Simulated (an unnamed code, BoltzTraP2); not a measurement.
# Strain and the band edges of LiF (Griceite)

What does a small strain do to the gap and valleys of LiF (Griceite)?

Program: the unnamed code. Level of theory: DFT LDA, scalar-relativistic, plane waves, PAW. Results are calculated unless marked as measured.

### Step 1. The structure

It takes space group Fm-3m (No. 225, cubic). Conventional cell: a = 4.028 Å, b = 4.028 Å, c = 4.028 Å, α = 90.00°, β = 90.00°, γ = 90.00°. Nearest to Li lie 6 F at 2.01 Å. F has 6 Li at 2.01 Å nearest. Farther neighbours and most contacts between anions are not listed.

### Step 2. The cell as tabulated

The cell keeps its given size, so that the results do not carry the functional's error in volume. Symmetry or small forces leave the ions in place.

input.yaml

```yaml
crystal:
  lattice:
    - [0.0, 2.014, 2.014]
    - [2.014, 0.0, 2.014]
    - [2.014, 2.014, 0.0]
  atoms:
    - { symbol: Li, position: [0.0, 0.0, 0.0] }
    - { symbol: F, position: [0.5, 0.5, 0.5] }
kpoints:
  mp_grid: { grid: [10, 10, 10] }
hamiltonian:
  xc: lda
scf:
  occupations: { method: gaussian, width: 0.02 }
output:
  forces: true
  stress: true
  eigenvalues: true
  populations: true
```

Run with:

```sh
$ dft run input.yaml --threads 4 --pin off --max-ram 9216MiB --backend cpu --events-out ev --progress --plain --runs-dir out
```

Numbers of over 12 decimals in the logs are rounded to 6 here.

Output:

```text
Engine: dft, aarch64-unknown-linux-gnu
Pseudopotentials: kind: paw
Pseudopotential: Li, paw, valence charge 3, recommended cutoff 420 eV (normal), Li.paw
Pseudopotential: F, paw, valence charge 7, recommended cutoff 420 eV (normal), F.paw
Functional definition: SPW92
  exchange = slater_x
  correlation = pw_c
Crystal: 2 atoms, lattice volume = 16.338 Å³
Basis set: ecut = 420 eV, 331 PW (Γ)
[...]
k-point 2: bands = ["-39.0955", "-18.8534", "-0.4178", "0.4983", "0.4983", "10.3382", "18.9743", "21.3346", "21.3346"]
  k-point 46: bands = ["-39.0317", "-18.2971", "-1.8759", "-1.2396", "-0.2488", "15.1154", "15.4256", "17.6184", "19.5756"]
--- Löwdin populations: 2 sites ---
  site symbol       q [e]
     0     Li      2.2285
     1      F      7.7075
  spilling = 0.006402 (of n_electrons = 10.000000)
[key lines of the parts left out:]
SCF converged after 6 iterations
Free energy (F): -998.666306 eV
Fermi energy:    5.002493 eV
P = ⅓ Tr σ = -6.4590 GPa (-64.590 kbar)
```

The job ended after 0.29 s (4 threads of Arm Neoverse V2, shared host; peak memory 0.25 GiB; 0.7 s of CPU time).

This step gave:

```yaml
free_energy: -998.6663 eV
pressure: -6.459 GPa
energy_per_atom: -499.3332 eV
volume_per_atom: 8.169 Å³
vbm_k: 0, 0, 0
cbm_k: 0, 0, 0
gap_on_the_ground_state_mesh: 8.843 eV
direct_gap_on_the_ground_state_mesh: 8.843 eV
```

At this level the gap is 8.84 eV on the k-mesh of the self-consistent run, which can miss the band edges.

### Step 3. Curvature at the band edges

Central differences along 13 directions give the curvature at each extremum. Two step lengths are used, which the caption names.

input.yaml, the sections that differ from step 2:

```yaml
scf:
  occupations: { method: gaussian, width: 0.01 }
  n_extra_bands: 8
output:
  eigenvalues: true
  eigenstates:
    kpoints:
      - [0.0, 0.0, 0.0]
      - [0.0, 0.002564304, 0.002564304]
      - [0.002564304, 0.0, 0.002564304]
      - [0.002564304, 0.002564304, 0.0]
      - [0.001813237, 0.001813237, 0.003626474]
      - [-0.001813237, 0.001813237, 0.0]
      - [0.001813237, 0.003626474, 0.001813237]
      - [-0.001813237, 0.0, 0.001813237]
      [... 98 more points cut here ...]
checkpoint:
  read: start.run
  write: ck
  compress: false
  write_wavefunctions: false
  write_every: 100000
# crystal, kpoints, hamiltonian: as in step 2
```

Output:

```text
[...]
Crystal: 2 atoms, lattice volume = 16.338 Å³
Basis set: ecut = 420 eV, 331 PW (Γ)
Bands: 13, of which v1, the nominal top of the filled ones, is band 5 counted from 1 (4 counted from 0)
Symmetry: 48 space group operations
[...]
k-points: 47 of 1000
[...]
--- Band table (eV; the first three rows and the last of 47) ---
  k-point 0: bands = [... 1 lower, -18.9991, 0.5808, 0.5808, 0.5808, 9.4241, 24.0334, 24.0334, 24.0334, ... 4 higher]
  k-point 1: bands = [... 1 lower, -18.9596, 0.2867, 0.5576, 0.5576, 9.7103, 21.4244, 22.8203, 22.8203, ... 4 higher]
  k-point 2: bands = [... 1 lower, -18.8534, -0.4179, 0.4983, 0.4983, 10.3382, 18.9743, 21.3346, 21.3346, ... 4 higher]
  k-point 46: bands = [... 1 lower, -18.2971, -1.8759, -1.2396, -0.2488, 15.1154, 15.4256, 17.6184, 19.5756, ... 4 higher]
[key lines of the parts left out:]
SCF converged after 3 iterations
Free energy (F): -998.666306 eV
Fermi energy:    5.002467 eV
```

The job ended after 0.42 s (4 threads; peak memory 0.24 GiB).

This step gave:

```
gap                             : 8.841 eV
least direct gap at the extrema : 8.843 eV
```

Principal masses from central differences at 0.008 and 0.03 1/Å; none where several bands meet, where no mass tensor could be fitted or where the gap at the point is too small for a parabola. Band extrema:

```
      band     point  k1      k2       k3  valleys in the zone  degeneracy  E - E_VBM (eV)  direct gap there (eV)  m1 (m_e)  m2 (m_e)  m3 (m_e)  DOS mass of one valley (m_e)  conductivity mass (m_e)  non-parabolicity (1/eV)
conduction         Γ   0       0        0                    1           1           8.841                  8.843       0.9       0.9       0.9                           0.9                      0.9                        -
   valence  Γ-K 0.19   0  0.0705  -0.0705                   12           1               0                  9.221         -         -         -                             -                        -                        -
```

The refined gap is 8.841 eV, within a few meV of the value on the ground-state mesh.

### Step 4. Strained cell: uniform, +0.5 %

Uniform scaling of the cell gives the volume potentials and the stiffness against it.

The cell differs from the one that the last finished run ended in (a 2.848 → 2.862 Å, b 2.848 → 2.862 Å, c 2.848 → 2.862 Å).

input.yaml

```yaml
crystal:
  lattice:
    - [0.0, 2.02407, 2.02407]
    - [2.02407, 0.0, 2.02407]
    - [2.02407, 2.02407, 0.0]
  atoms:
    - { symbol: Li, position: [0.0, 0.0, 0.0] }
    - { symbol: F, position: [0.5, 0.5, 0.5] }
kpoints:
  mp_grid: { grid: [8, 8, 8] }
hamiltonian:
  xc: lda
scf:
  occupations: { method: gaussian, width: 0.01 }
  n_extra_bands: 6
output:
  forces: true
  stress: true
  eigenvalues: true
  eigenstates:
    kpoints:
      - [0.0, 0.0, 0.0]
      - [0.0, -0.070486653, 0.070486653]
      - [-0.070486653, 0.0, 0.070486653]
      - [-0.070486653, 0.070486653, 0.0]
      - [-0.070486653, -0.140973305, -0.070486653]
      - [-0.070486653, -0.070486653, -0.140973305]
      - [-0.140973305, -0.070486653, -0.070486653]
  write_potential: true
  volumetric_format: npy
```

Output:

```text
[...]
Crystal: 2 atoms, lattice volume = 16.585 Å³
Basis set: ecut = 420 eV, 331 PW (Γ)
Bands: 11, of which v1, the nominal top of the filled ones, is band 5 counted from 1 (4 counted from 0)
Symmetry: 48 space group operations
[...]
k-points: 29 of 512
[...]
k-point 0: bands = [... 1 lower, -19.0779, 0.4617, 0.4617, 0.4617, 9.1721, 23.7237, 23.7237, 23.7237, ... 2 higher]
  k-point 1: bands = [... 1 lower, -19.0184, 0.0239, 0.4270, 0.4270, 9.6018, 20.4789, 22.1648, 22.1648, ... 2 higher]
  k-point 2: bands = [... 1 lower, -18.8694, -0.9143, 0.3460, 0.3460, 10.3950, 17.8637, 20.4129, 20.4129, ... 2 higher]
  k-point 28: bands = [... 1 lower, -18.3992, -1.6381, -1.6381, -0.3327, 14.9959, 14.9959, 17.3429, 19.1896, ... 2 higher]
[key lines of the parts left out:]
SCF converged after 6 iterations
Free energy (F): -998.655624 eV
Fermi energy:    4.816914 eV
P = ⅓ Tr σ = -7.2990 GPa (-72.990 kbar)
```

Run time: 0.32 s. Hardware: 4 threads; peak memory 0.24 GiB.

From the run's Fermi level; bands 1 to 5 are filled. Levels at the listed points:

```
     k1       k2       k3  band 3 (eV)  band 4 (eV)  band 5 (eV)  band 6 (eV)  band 7 (eV)  band 8 (eV)
      0        0        0       -4.355       -4.355       -4.355        4.355        18.91        18.91
      0  -0.0705   0.0705       -4.695       -4.459       -4.354        4.735        16.12        17.01
-0.0705        0   0.0705       -4.695       -4.459       -4.354        4.735        16.12        17.01
-0.0705   0.0705        0       -4.695       -4.459       -4.354        4.735        16.12        17.01
-0.0705   -0.141  -0.0705       -4.695       -4.459       -4.354        4.735        16.12        17.01
-0.0705  -0.0705   -0.141       -4.695       -4.459       -4.354        4.735        16.12        17.01
 -0.141  -0.0705  -0.0705       -4.695       -4.459       -4.354        4.735        16.12        17.01
```

The pressure is -7.30 GPa.

The run ends at a pressure of -7.30 GPa.

### Step 5. Strained cell: uniform, -0.5 %

The opposite sign, so that central differences cancel the even orders.

The cell differs from the one that the last finished run ended in (a 2.862 → 2.834 Å, b 2.862 → 2.834 Å, c 2.862 → 2.834 Å).

input.yaml, as its differences from that of step 4:

```diff
@@ -2,5 +2,5 @@
   lattice:
-    - [0.0, 2.02407, 2.02407]
-    - [2.02407, 0.0, 2.02407]
-    - [2.02407, 2.02407, 0.0]
+    - [0.0, 2.00393, 2.00393]
+    - [2.00393, 0.0, 2.00393]
+    - [2.00393, 2.00393, 0.0]
   atoms:
```

Output:

```text
[...]
Crystal: 2 atoms, lattice volume = 16.095 Å³
Basis set: ecut = 420 eV, 331 PW (Γ)
Bands: 11, of which v1, the nominal top of the filled ones, is band 5 counted from 1 (4 counted from 0)
Symmetry: 48 space group operations
[...]
k-points: 29 of 512
[...]
k-point 0: bands = [... 1 lower, -18.9182, 0.7030, 0.7030, 0.7030, 9.6823, 24.3482, 24.3482, 24.3482, ... 2 higher]
  k-point 1: bands = [... 1 lower, -18.8560, 0.2518, 0.6669, 0.6669, 10.1092, 20.9932, 22.7252, 22.7252, ... 2 higher]
  k-point 2: bands = [... 1 lower, -18.7000, -0.7187, 0.5823, 0.5823, 10.8772, 18.3708, 20.9278, 20.9278, ... 2 higher]
  k-point 28: bands = [... 1 lower, -18.1982, -1.4908, -1.4908, -0.1198, 15.4754, 15.4754, 17.8630, 19.8281, ... 2 higher]
[key lines of the parts left out:]
SCF converged after 6 iterations
Free energy (F): -998.675518 eV
Fermi energy:    5.192675 eV
P = ⅓ Tr σ = -5.5503 GPa (-55.503 kbar)
```

Elapsed: 0.35 s, on 4 threads; peak memory 0.24 GiB; 0.75 s of CPU time.

From the run's Fermi level; bands 1 to 5 are filled. Levels at the listed points:

```
     k1       k2       k3  band 3 (eV)  band 4 (eV)  band 5 (eV)  band 6 (eV)  band 7 (eV)  band 8 (eV)
      0        0        0        -4.49        -4.49        -4.49         4.49        19.16        19.16
      0  -0.0705   0.0705       -4.839       -4.598       -4.487        4.868        16.26        17.19
-0.0705        0   0.0705       -4.839       -4.598       -4.487        4.868        16.26        17.19
-0.0705   0.0705        0       -4.839       -4.598       -4.487        4.868        16.26        17.19
-0.0705   -0.141  -0.0705       -4.839       -4.598       -4.487        4.868        16.26        17.19
-0.0705  -0.0705   -0.141       -4.839       -4.598       -4.487        4.868        16.26        17.19
 -0.141  -0.0705  -0.0705       -4.839       -4.598       -4.487        4.868        16.26        17.19
```

The pressure is -5.55 GPa.

The run ends at a pressure of -5.55 GPa.

### Step 6. Strained cell: along z, +0.5 %

A stretch along z lowers the symmetry: it can split degenerate edges and shift valleys on the z axis against those on x and y.

The cell differs from the one that the last finished run ended in (a 2.834 → 2.855 Å, b 2.834 → 2.855 Å, c 2.834 → 2.848 Å).

input.yaml, as its differences from that of step 5:

```diff
@@ -2,5 +2,5 @@
   lattice:
-    - [0.0, 2.00393, 2.00393]
-    - [2.00393, 0.0, 2.00393]
-    - [2.00393, 2.00393, 0.0]
+    - [0.0, 2.014, 2.02407]
+    - [2.014, 0.0, 2.02407]
+    - [2.014, 2.014, 0.0]
   atoms:
```

Output:

```text
[...]
Crystal: 2 atoms, lattice volume = 16.420 Å³
Basis set: ecut = 420 eV, 331 PW (Γ)
Bands: 11, of which v1, the nominal top of the filled ones, is band 5 counted from 1 (4 counted from 0)
Symmetry: 16 space group operations
[...]
k-points: 59 of 512
[...]
k-point 0: bands = [... 1 lower, -19.0256, 0.5368, 0.5368, 0.5489, 9.3394, 23.8544, 23.9678, 23.9678, ... 2 higher]
  k-point 1: bands = [... 1 lower, -18.9651, 0.0986, 0.5032, 0.5085, 9.7683, 20.6485, 22.3088, 22.3915, ... 2 higher]
  k-point 2: bands = [... 1 lower, -18.8138, -0.8499, 0.4231, 0.4244, 10.5535, 18.0309, 20.5383, 20.6282, ... 2 higher]
  k-point 58: bands = [... 1 lower, -18.3081, -2.5442, -0.4694, -0.4694, 14.8588, 16.6238, 17.6296, 20.2945, ... 2 higher]
[key lines of the parts left out:]
SCF converged after 6 iterations
Free energy (F): -998.662853 eV
Fermi energy:    4.944133 eV
P = ⅓ Tr σ = -6.7432 GPa (-67.432 kbar)
```

Run time: 0.49 s. Hardware: 4 threads; peak memory 0.24 GiB.

From the run's Fermi level; bands 1 to 5 are filled. Levels at the listed points:

```
     k1       k2       k3  band 3 (eV)  band 4 (eV)  band 5 (eV)  band 6 (eV)  band 7 (eV)  band 8 (eV)
      0        0        0       -4.407       -4.407       -4.395        4.395        18.91        19.02
      0  -0.0705   0.0705       -4.744       -4.513         -4.4        4.774        16.18        17.06
-0.0705        0   0.0705       -4.744       -4.513         -4.4        4.774        16.18        17.06
-0.0705   0.0705        0       -4.751         -4.5       -4.404        4.776        16.13        17.07
-0.0705   -0.141  -0.0705       -4.744       -4.513         -4.4        4.774        16.18        17.06
-0.0705  -0.0705   -0.141       -4.751         -4.5       -4.404        4.776        16.13        17.07
 -0.141  -0.0705  -0.0705       -4.744       -4.513         -4.4        4.774        16.18        17.06
```

The run ends at a pressure of -6.74 GPa.

### Step 7. Strained cell: along z, -0.5 %

The opposite sign, so that central differences cancel the even orders.

The cell differs from the one that the last finished run ended in (a 2.855 → 2.841 Å, b 2.855 → 2.841 Å, γ 59.8 → 60.2°).

input.yaml, as its differences from that of step 6:

```diff
@@ -2,4 +2,4 @@
   lattice:
-    - [0.0, 2.014, 2.02407]
-    - [2.014, 0.0, 2.02407]
+    - [0.0, 2.014, 2.00393]
+    - [2.014, 0.0, 2.00393]
     - [2.014, 2.014, 0.0]
```

Output:

```text
[...]
Crystal: 2 atoms, lattice volume = 16.257 Å³
Basis set: ecut = 420 eV, 331 PW (Γ)
Bands: 11, of which v1, the nominal top of the filled ones, is band 5 counted from 1 (4 counted from 0)
Symmetry: 16 space group operations
[...]
k-points: 59 of 512
[...]
k-point 0: bands = [... 1 lower, -18.9724, 0.6128, 0.6254, 0.6254, 9.5094, 24.0995, 24.0995, 24.2154, ... 2 higher]
  k-point 1: bands = [... 1 lower, -18.9110, 0.1745, 0.5830, 0.5885, 9.9373, 20.8199, 22.4947, 22.5792, ... 2 higher]
  k-point 2: bands = [... 1 lower, -18.7574, -0.7849, 0.5016, 0.5030, 10.7142, 18.1998, 20.7089, 20.8009, ... 2 higher]
  k-point 58: bands = [... 1 lower, -18.2314, -2.5022, -0.4243, -0.4243, 15.1515, 16.6604, 17.8426, 20.3957, ... 2 higher]
[key lines of the parts left out:]
SCF converged after 6 iterations
Free energy (F): -998.669347 eV
Fermi energy:    5.067417 eV
P = ⅓ Tr σ = -6.1607 GPa (-61.607 kbar)
```

It took 0.91 s on 4 threads; peak memory 0.25 GiB; 1.6 s of CPU time.

From the run's Fermi level; bands 1 to 5 are filled. Levels at the listed points:

```
     k1       k2       k3  band 3 (eV)  band 4 (eV)  band 5 (eV)  band 6 (eV)  band 7 (eV)  band 8 (eV)
      0        0        0       -4.455       -4.442       -4.442        4.442        19.03        19.03
      0  -0.0705   0.0705       -4.795       -4.549       -4.446        4.821         16.2        17.13
-0.0705        0   0.0705       -4.795       -4.549       -4.446        4.821         16.2        17.13
-0.0705   0.0705        0       -4.787       -4.562       -4.441         4.82        16.25        17.13
-0.0705   -0.141  -0.0705       -4.795       -4.549       -4.446        4.821         16.2        17.13
-0.0705  -0.0705   -0.141       -4.787       -4.562       -4.441         4.82        16.25        17.13
 -0.141  -0.0705  -0.0705       -4.795       -4.549       -4.446        4.821         16.2        17.13
```

The run ends at a pressure of -6.16 GPa.

### Step 8. Strained cell: shear along [111], +0.5 %

A shear along [111] gives the trigonal potential and C44.

The cell differs from the one that the last finished run ended in (a 2.841 → 2.863 Å, b 2.841 → 2.863 Å, c 2.848 → 2.863 Å, α 59.9 → 59.3°, β 59.9 → 59.3°, γ 60.2 → 59.3°).

input.yaml, as its differences from that of step 7:

```diff
@@ -2,5 +2,5 @@
   lattice:
-    - [0.0, 2.014, 2.00393]
-    - [2.014, 0.0, 2.00393]
-    - [2.014, 2.014, 0.0]
+    - [0.02014, 2.02407, 2.02407]
+    - [2.02407, 0.02014, 2.02407]
+    - [2.02407, 2.02407, 0.02014]
   atoms:
```

Output:

```text
[...]
Crystal: 2 atoms, lattice volume = 16.337 Å³
Basis set: ecut = 420 eV, 331 PW (Γ)
Bands: 11, of which v1, the nominal top of the filled ones, is band 5 counted from 1 (4 counted from 0)
Symmetry: 12 space group operations
[...]
k-points: 65 of 512
[...]
k-point 0: bands = [... 1 lower, -18.9982, 0.5270, 0.6101, 0.6101, 9.4248, 23.9025, 24.0964, 24.0964, ... 2 higher]
  k-point 1: bands = [... 1 lower, -18.9360, 0.1527, 0.5032, 0.5718, 9.8538, 20.8044, 22.3071, 22.5028, ... 2 higher]
  k-point 2: bands = [... 1 lower, -18.7804, -0.8061, 0.4226, 0.4820, 10.6313, 18.1671, 20.5347, 20.7062, ... 2 higher]
  k-point 64: bands = [... 1 lower, -18.5805, -2.0030, 0.3948, 0.3948, 11.0429, 16.7996, 19.2124, 19.2124, ... 2 higher]
[key lines of the parts left out:]
SCF converged after 6 iterations
Free energy (F): -998.665395 eV
Fermi energy:    5.017444 eV
P = ⅓ Tr σ = -6.4505 GPa (-64.505 kbar)
```

Elapsed: 0.47 s, on 4 threads; peak memory 0.24 GiB; 1.2 s of CPU time.

From the run's Fermi level; bands 1 to 5 are filled. Levels at the listed points:

```
     k1       k2       k3  band 3 (eV)  band 4 (eV)  band 5 (eV)  band 6 (eV)  band 7 (eV)  band 8 (eV)
      0        0        0        -4.49       -4.407       -4.407        4.407        18.89        19.08
      0  -0.0705   0.0705        -4.76       -4.553       -4.446        4.787        16.28        17.09
-0.0705        0   0.0705        -4.76       -4.553       -4.446        4.787        16.28        17.09
-0.0705   0.0705        0        -4.76       -4.553       -4.446        4.787        16.28        17.09
-0.0705   -0.141  -0.0705       -4.804       -4.538       -4.407        4.786        16.05         17.1
-0.0705  -0.0705   -0.141       -4.804       -4.538       -4.407        4.786        16.05         17.1
 -0.141  -0.0705  -0.0705       -4.804       -4.538       -4.407        4.786        16.05         17.1
```

The run ends at a pressure of -6.45 GPa.

(Part 1 of 2 ends here.)

[Launcher and loader lines and one remark on files are left out of these logs.]

[Logs are printed without paths, hosts, clocks, repeated set-up lines and the standing remarks that a program may print on its own settings, such as how far it seeks lower states.]

[Hosts, paths, dates, database ids (printed as entryN), source tags and the programs' standing remarks are cut or masked in the printed files.]
